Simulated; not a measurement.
# H_O in MgO (Fm-3m), charge −1

Wanted: the geometry of H_O at charge −1 in MgO (Fm-3m), and the states that it brings. We take a cell of 54 host atoms with 1 O taken out and 1 H put in.

Program: an electronic-structure code. Level of theory: plane-wave PAW DFT, PBEsol; relaxation and single points of a defect supercell at fixed charge in a uniform background. Results are calculated unless marked as measured.

## Step 1: The starting structure

The cell holds 54 atoms: 27 Mg, 26 O and 1 H. Its edges and angles: a = 8.941 Å, b = 8.941 Å, c = 8.941 Å, α = 60.0°, β = 60.0°, γ = 60.0°. It derives from MgO (space group Fm-3m). Nearest the centre at fractional (0.500, 0.500, 0.500): H28 at 0.00 Å, Mg29 at 2.11 Å, Mg35 at 2.11 Å, Mg51 at 2.11 Å, Mg47 at 2.11 Å, Mg45 at 2.11 Å, Mg33 at 2.11 Å, O12 at 2.98 Å. The cell carries charge −1.

As a file:

```xyz
54
Lattice="0.0000 6.3223 6.3223 6.3223 0.0000 6.3223 6.3223 6.3223 0.0000" Properties=species:S:1:pos:R:3 pbc="T T T"
Mg    0.0000    0.0000    0.0000
O     2.1074    2.1074    2.1074
Mg    2.1074    2.1074    0.0000
O     4.2149    4.2149    2.1074
Mg    4.2149    4.2149    0.0000
O     6.3223    6.3223    2.1074
Mg    2.1074    0.0000    2.1074
O     4.2149    2.1074    4.2149
Mg    4.2149    2.1074    2.1074
O     6.3223    4.2149    4.2149
Mg    6.3223    4.2149    2.1074
O     8.4297    6.3223    4.2149
Mg    4.2149    0.0000    4.2149
O     6.3223    2.1074    6.3223
Mg    6.3223    2.1074    4.2149
O     8.4297    4.2149    6.3223
Mg    8.4297    4.2149    4.2149
O    10.5372    6.3223    6.3223
Mg    0.0000    2.1074    2.1074
O     2.1074    4.2149    4.2149
Mg    2.1074    4.2149    2.1074
O     4.2149    6.3223    4.2149
Mg    4.2149    6.3223    2.1074
O     6.3223    8.4297    4.2149
Mg    2.1074    2.1074    4.2149
O     4.2149    4.2149    6.3223
Mg    4.2149    4.2149    4.2149
H     6.3223    6.3223    6.3223
Mg    6.3223    6.3223    4.2149
O     8.4297    8.4297    6.3223
Mg    4.2149    2.1074    6.3223
O     6.3223    4.2149    8.4297
Mg    6.3223    4.2149    6.3223
O     8.4297    6.3223    8.4297
Mg    8.4297    6.3223    6.3223
O    10.5372    8.4297    8.4297
Mg    0.0000    4.2149    4.2149
O     2.1074    6.3223    6.3223
Mg    2.1074    6.3223    4.2149
O     4.2149    8.4297    6.3223
Mg    4.2149    8.4297    4.2149
O     6.3223   10.5372    6.3223
Mg    2.1074    4.2149    6.3223
O     4.2149    6.3223    8.4297
Mg    4.2149    6.3223    6.3223
O     6.3223    8.4297    8.4297
Mg    6.3223    8.4297    6.3223
O     8.4297   10.5372    8.4297
Mg    4.2149    4.2149    8.4297
O     6.3223    6.3223   10.5372
Mg    6.3223    6.3223    8.4297
O     8.4297    8.4297   10.5372
Mg    8.4297    8.4297    8.4297
O    10.5372   10.5372   10.5372
```

Known beforehand: the electronic dielectric constant, 3.24, and the static one, 10.37, from a response run on this crystal (DFPT, PBEsol) at that run's own cell.

The cell's shortest repeat is 8.9 Å.

## Step 2: Geometry, PBEsol

Random displacements of about 0.05 Å break the site symmetry at the start, so that the relaxation can reach a distorted minimum if there is one. Forces are taken at the zone centre alone. The cell holds 1 electron more than the neutral one, with a uniform background that keeps it neutral on the whole.

The input, qm1.relax_smeared/input.yaml:

```yaml
crystal:
  lattice:
    - [0.0, 2.10743285, 2.10743285]
    - [2.10743285, 0.0, 2.10743285]
    - [2.10743285, 2.10743285, 0.0]
  atoms:
    - { symbol: Mg, position: [0.0, 0.0, 0.0] }
    - { symbol: O, position: [0.5, 0.5, 0.5] }
  supercell: [3, 3, 3]
  defects: [{ substitution: { at: 27, symbol: H } }]
total_charge: -1
basis:
  ecutwfc: 420
  xc_grid: 2
hamiltonian:
  xc: pbesol
  pseudopotentials: { kind: paw, paw: { folder: soft_1 }, xc_functional: pbe }
kpoints:
  mp_grid: { grid: [1, 1, 1] }
scf:
  occupations: { method: fermi_dirac, width: 0.01 }
  max_iter: 100
output:
  forces: true
  charged_corrections: { epsilon: 3.24, static_epsilon: 10.37 }
relax:
  f_tol: 0.01
  max_steps: 80
  random_displacement: { amplitude: 0.05, seed: 9508 }
checkpoint:
  write: "../qm1.relax_smeared.run"
  compress: false
  write_wavefunctions: true
  write_every: 100000
```

Launch:

```sh
> dft run input.yaml --threads 4 --pin off --max-ram 7536MiB --backend cpu --events-out ev --progress --plain --runs-dir out
```

Numbers of over 12 decimals in the logs are rounded to 6 here.

The program printed:

```text
[... repeated set-up lines and file paths are left out, and long positions are rounded to six places ...]
Engine: dft, aarch64-unknown-linux-gnu
Pseudopotentials: kind: paw
Pseudopotential: Mg, paw, valence charge 10, recommended cutoff 420 eV (normal), soft_1/Mg.paw
Pseudopotential: O, paw, valence charge 6, recommended cutoff 420 eV (normal), soft_1/O.paw
Pseudopotential: H, paw, valence charge 1, recommended cutoff 420 eV (normal), soft_1/H.paw
Functional definition: PBEsol
  exchange = pbesol_x
  correlation = pbesol_c
Crystal: 54 atoms, lattice volume = 505.423 Å³
Basis set: ecut = 420 eV, 9841 PW (Γ), exchange–correlation on 120×120×120 points (8 copies of the dense FFT grid, shifted against one another)
Bands: 268, of which v1, the nominal top of the filled ones, is band 214 counted from 1 (213 counted from 0)
Symmetry: 1 space group operations
k-points: 1
Non-local potential: Mg, projectors of the file, l = 0: 3, l = 1: 2, l = 2: 1
Non-local potential: O, projectors of the file, l = 0: 2, l = 1: 2, l = 2: 1
Non-local potential: H, projectors of the file, l = 0: 2, l = 1: 1
PAW form: soft (Blöchl's): semilocal exchange-correlation on the pseudo side does not see the compensation charge
PAW frozen core: Mg, regenerated for the run's functional, and the local potential with it (the file was generated under x = pbe(κ = 0.804, μ = 0.219515), c = pbe(β = 0.066725))
PAW frozen core: O, regenerated for the run's functional, and the local potential with it (the file was generated under x = pbe(κ = 0.804, μ = 0.219515), c = pbe(β = 0.066725))
PAW one-centre angular grid: Mg, 110 points (default); XC on 64 Gauss nodes
PAW one-centre angular grid: O, 110 points (default); XC on 64 Gauss nodes
PAW one-centre angular grid: H, 110 points (default); XC on 64 Gauss nodes
Initial density: superposition of atomic densities (chi_scale 0.1, normalization cell, long waves kept (reshape's long-wave potential 0.34 eV rms))
Initial wavefunctions: pseudopotential atomic-orbital guess
Functional: x = pbesol(κ = 0.804, μ = 0.123457), c = pbesol(β = 0.046)
SCF iter   1: F=—  HF=-66282.779674 eV  |F-HF|=—  |Δ(HF+E_count)|=         —  Δρ=6.75e-2  dr2=1.21e1  ethr=3.10e-3  ⟨swp⟩=6.0  Hψ=1042  notcnv=0  defer=34
preconditioner: auto → Resta (q_TF=auto, 2.654 Å⁻¹)  ε∞=3.5  [insulator: Δε(μ)=0.308 eV  Ē_g=15.183 eV  σ=0.010 eV  W_gap=1.00  n_scr=168 (ndim 8)  ℏωp=24.0 eV  f_vac=0.000  D(μ)=0.00/eV (n_scr^D=0)  ε∞_Penn≈3.5]
SCF iter   2: F=—  HF=-66282.064302 eV  |F-HF|=—  |Δ(HF+E_count)|=   7.15e-1  Δρ=3.28e-2  dr2=3.42e0  ethr=2.83e-3  ⟨swp⟩=3.0  Hψ=507  notcnv=0  defer=43
SCF iter   3: F=—  HF=-66282.666688 eV  |F-HF|=—  |Δ(HF+E_count)|=   6.02e-1  Δρ=6.82e-3  dr2=1.80e-1  ethr=7.99e-4  ⟨swp⟩=3.0  Hψ=398  notcnv=0  defer=43
SCF iter   4: F=—  HF=-66282.700457 eV  |F-HF|=—  |Δ(HF+E_count)|=   3.38e-2  Δρ=1.01e-3  dr2=2.96e-3  ethr=4.21e-5  ⟨swp⟩=2.0  Hψ=493  notcnv=0  defer=44
SCF iter   5: F=—  HF=-66282.702573 eV  |F-HF|=—  |Δ(HF+E_count)|=   2.12e-3  Δρ=2.56e-4  dr2=1.69e-4  ethr=6.92e-7  ⟨swp⟩=2.0  Hψ=448  notcnv=0  defer=44
SCF iter   6: F=—  HF=-66282.701722 eV  |F-HF|=—  |Δ(HF+E_count)|=   8.51e-4  Δρ=4.41e-5  dr2=5.40e-6  ethr=3.96e-8  ⟨swp⟩=2.0  Hψ=438  notcnv=0  defer=44
SCF iter   7: F=-66282.701728 eV  HF=-66282.701728 eV  |F-HF|=1.00e-7  |Δ(HF+E_count)|=   6.43e-6  Δρ=7.80e-6  dr2=1.95e-7  ethr=5.84e-10  ⟨swp⟩=4.0  Hψ=701  notcnv=0
SCF 1 converged in 7 iterations: F = -66282.701728 eV  dr2 = 1.95e-7
  greatest PAW one-centre occupation: 1.000 electrons in one spin orbital (limit 2), on the Mg atom at site 48 (counted from 0), in its partial waves of l = 0
relax step   1: F+E_penalty+E_count = -66282.70172802 eV  Δ(F+E_penalty+E_count) = +0.000e0 eV  max|allowed force component| = 2.023e0 eV/Å  Δτ_max = 0.0000 Å  (7 SCF iters, dr2 threshold 2.50e-6 eV, accepted)
[... the SCF cycles and remarks between the steps are left out from here to the last step ...]
relax step   2: F+E_penalty+E_count = -66283.69458799 eV  Δ(F+E_penalty+E_count) = -9.929e-1 eV  max|allowed force component| = 6.195e-1 eV/Å  Δτ_max = 0.1179 Å  (6 SCF iters, dr2 threshold 1.00e-4 eV, accepted)
relax step   3: F+E_penalty+E_count = -66284.05033513 eV  Δ(F+E_penalty+E_count) = -3.557e-1 eV  max|allowed force component| = 2.170e-2 eV/Å  Δτ_max = 0.1140 Å  (5 SCF iters, dr2 threshold 2.40e-5 eV, accepted)
relax step   4: F+E_penalty+E_count = -66284.05033803 eV  Δ(F+E_penalty+E_count) = -2.899e-6 eV  max|allowed force component| = 2.156e-2 eV/Å  Δτ_max = 0.0000 Å  (4 SCF iters, accepted)
SCF iter   1: F=—  HF=-66284.052077 eV  |F-HF|=—  |Δ(HF+E_count)|=         —  Δρ=3.22e-4  dr2=5.27e-4  ethr=7.64e-7  ⟨swp⟩=6.0  Hψ=631  notcnv=0  defer=47
SCF iter   2: F=—  HF=-66284.051959 eV  |F-HF|=—  |Δ(HF+E_count)|=   1.18e-4  Δρ=1.74e-4  dr2=1.46e-4  ethr=1.23e-7  ⟨swp⟩=2.0  Hψ=310  notcnv=0  defer=47
SCF iter   3: F=—  HF=-66284.051914 eV  |F-HF|=—  |Δ(HF+E_count)|=   4.43e-5  Δρ=4.78e-5  dr2=8.39e-6  ethr=3.41e-8  ⟨swp⟩=2.0  Hψ=408  notcnv=0  defer=47
SCF iter   4: F=—  HF=-66284.050906 eV  |F-HF|=—  |Δ(HF+E_count)|=   1.01e-3  Δρ=1.04e-5  dr2=4.96e-7  ethr=1.96e-9  ⟨swp⟩=2.0  Hψ=327  notcnv=0  defer=47
SCF iter   5: F=-66284.050906 eV  HF=-66284.050906 eV  |F-HF|=6.24e-9  |Δ(HF+E_count)|=   9.15e-9  Δρ=2.12e-6  dr2=2.08e-8  ethr=2.34e-11  ⟨swp⟩=4.0  Hψ=883  notcnv=0
SCF 5 converged in 5 iterations: F = -66284.050906 eV  dr2 = 2.08e-8
relax step   5: F+E_penalty+E_count = -66284.05090640 eV  Δ(F+E_penalty+E_count) = -5.684e-4 eV  max|allowed force component| = 2.696e-3 eV/Å  Δτ_max = 0.0084 Å  (5 SCF iters, accepted)
NSCF: frozen V_eff on 1 k-points
the band table was solved once a step of the walk had ended and its energy, with any forces and stress, was formed, with the checks that follow a solve (977 applications of the Hamiltonian). They found nothing against the state; [...]
SCF converged after 5 iterations
Free energy (F): -66284.050906 eV
Harris-Foulkes:  -66284.050906 eV  (|F-HF|=6.24e-9)
Internal energy: -66284.050906 eV  (E = F + TS)
E sigma→0 (E₀):  -66284.050906 eV
Fermi energy:    13.467538 eV
--- Per-component energies (eV) ---
  E_band       = -7954.386791
  E_kinetic    = 6427.742761
  E_local      = -46048.127525  (includes V_loc(G=0)·N_el)
  E_nonlocal   = 6640.566230
  E_hartree    = 15329.471886
  E_xc         = -2635.273241
  E_vxc        = -3395.328701  (∫ρ·V_xc dr)
  E_paw        = -11893.635090  (= ΣΔE_a)
  E_vpaw       = -2238.198230  (= ΣTr[D̂ρ^β])
  E_aug_tail   = 0.017898  (compensation charges beyond the density's cutoff)
  E_ewald      = -34107.320595
  E_core_change = 2.506769  (= ΣΔE_core)
  E_smearing   = -0.000000  (= −TS)
  E_closure    = 0.000000  (closes the sum)
  E_deformation_potential = -18.108072  (in the stress; not in F)
  Σ components = -66284.050906   (vs F -66284.050906, Δ=0.00e0)
--- Forces (eV/Å), atoms counted from 1 ---
  atom   1  Mg     0.00010277     0.00023603     0.00009460
  atom   2  O     -0.00015261    -0.00013396    -0.00023713
  [... 9 atoms left out ...]
  atom  12  O     -0.00116204    -0.00006622     0.00113516
  [... 15 atoms left out ...]
  atom  28  H     -0.00047257     0.00066172     0.00027471
  atom  29  Mg    -0.00007963    -0.00009777     0.00180301
  atom  30  O     -0.00118882    -0.00125153    -0.00004123
  [... 1 atom left out ...]
  atom  32  O     -0.00010196     0.00133226    -0.00139125
  atom  33  Mg    -0.00007039     0.00212272    -0.00003273
  [... 1 atom left out ...]
  atom  35  Mg    -0.00175140     0.00003994     0.00014916
  [... 9 atoms left out ...]
  atom  45  Mg     0.00269584    -0.00000146     0.00012221
  [... 1 atom left out ...]
  atom  47  Mg     0.00006443    -0.00169886     0.00006155
  [... 3 atoms left out ...]
  atom  51  Mg     0.00006451     0.00005293    -0.00231854
  [... 3 atoms left out ...]
  max |Σ_I F_I| component: 4.75e-5 eV/Å
--- Charged-cell corrections in eV (Makov–Payne, q = -1.000 e, ε = 10.370) ---
  F (periodic)     = -66284.050906  (uncorrected; the corrections below are reported, never added to it)
  E_corr1          = +0.251747  (monopole, q²α_M/2εL)
  F Makov-Payne    = -66283.799159  (F + E_corr1; no measured alignment; for a localised charge, not one spread in a band: unchecked)
  no potential alignment in this run, which stands beside a crystal: run the host's input off dft write-host-input, and read the two finished runs by dft place-levels (neither reads a slab, a wire or a sheet, whose cell leaves a vacuum)
--- Band table (eV) ---
  k-point 0: bands = ["-64.2687", "-64.2671", "-64.2671", "-64.2671", [... 260 left out ...] "19.9756", "20.0516", "20.0516", "20.0516"]
--- Relaxed structure (5 steps of the walk, 5 accepted, 0 SCFs on fresh bases) ---
  F+E_penalty+E_count = -66284.05090640 eV   max|allowed force component| = 2.696e-3 eV/Å
  atoms:
    - { symbol: Mg, position: [0.000429, -0.000720, 0.000523] }
    - { symbol: O, position: [0.166965, 0.165824, 0.167068] }
    [... 9 atoms left out ...]
    - { symbol: O, position: [0.171121, 0.499282, 0.829834] }
    [... 15 atoms left out ...]
    - { symbol: H, position: [0.500371, 0.499315, 0.500534] }
    - { symbol: Mg, position: [0.325982, 0.324839, 0.674972] }
    - { symbol: O, position: [0.500427, 0.499282, 0.829834] }
    [... 1 atom left out ...]
    - { symbol: O, position: [0.500424, 0.828594, 0.171219] }
    - { symbol: Mg, position: [0.325978, 0.673729, 0.326084] }
    [... 1 atom left out ...]
    - { symbol: Mg, position: [0.325981, 0.673724, 0.674971] }
    [... 9 atoms left out ...]
    - { symbol: Mg, position: [0.674875, 0.324830, 0.326075] }
    [... 1 atom left out ...]
    - { symbol: Mg, position: [0.674868, 0.324842, 0.674970] }
    [... 3 atoms left out ...]
    - { symbol: Mg, position: [0.674873, 0.673733, 0.326077] }
    [... 3 atoms left out ...]
```

Wall time 11 s (4 threads of Arm Neoverse V2, shared host); peak memory 0.74 GiB; 41 s of CPU time.

The steps of the relaxation:

```tsv
step	energy less that of the first step (eV)	largest force component (eV/Å)
1	0.0000	2.0228
2	-0.9929	0.6195
3	-1.3486	0.0217
4	-1.3486	0.0216
5	-1.3492	0.0027
```

The atoms that moved most (Å, from the sites as typed, ahead of the random displacement, the mean shift of all atoms taken out):

```tsv
atom	dx	dy	dz	length
Mg45	-0.098	0.000	0.000	0.098
Mg51	0.000	0.000	0.098	0.098
Mg33	0.000	-0.098	0.000	0.098
Mg29	0.000	0.000	-0.098	0.098
Mg47	0.000	0.098	0.000	0.098
Mg35	0.098	0.000	0.000	0.098
O40	0.026	-0.026	0.000	0.036
O26	0.025	0.025	0.000	0.036
```

The largest force component ends at 0.0027 eV/Å, within the tolerance of 0.01 eV/Å. The energy fell by 1.35 eV, counted from the randomly displaced start.

Neighbours of H28 at the end:

```tsv
atom	distance (Å)
Mg33	2.205
Mg35	2.206
Mg29	2.206
Mg51	2.206
Mg47	2.206
Mg45	2.206
O16	2.944
O10	2.944
O12	2.944
O34	2.944
O26	2.944
O32	2.944
O30	2.944
O24	2.944
O22	2.944
O44	2.945
```

[end of part 1 of 2]

[Logs are printed without paths, hosts, clocks, repeated set-up lines and the standing remarks that a program may print on its own settings, such as how far it seeks lower states.]

[Hosts, paths, dates, database ids (printed as entryN), source tags and the programs' standing remarks are cut or masked in the printed files.]

[A defect's name tells the site on which it was built; relaxed atoms can leave that site.]

[For some hosts the program warned that the k-mesh of the response run may be too coarse for force constants and the static dielectric constant; such warnings are not shown here.]
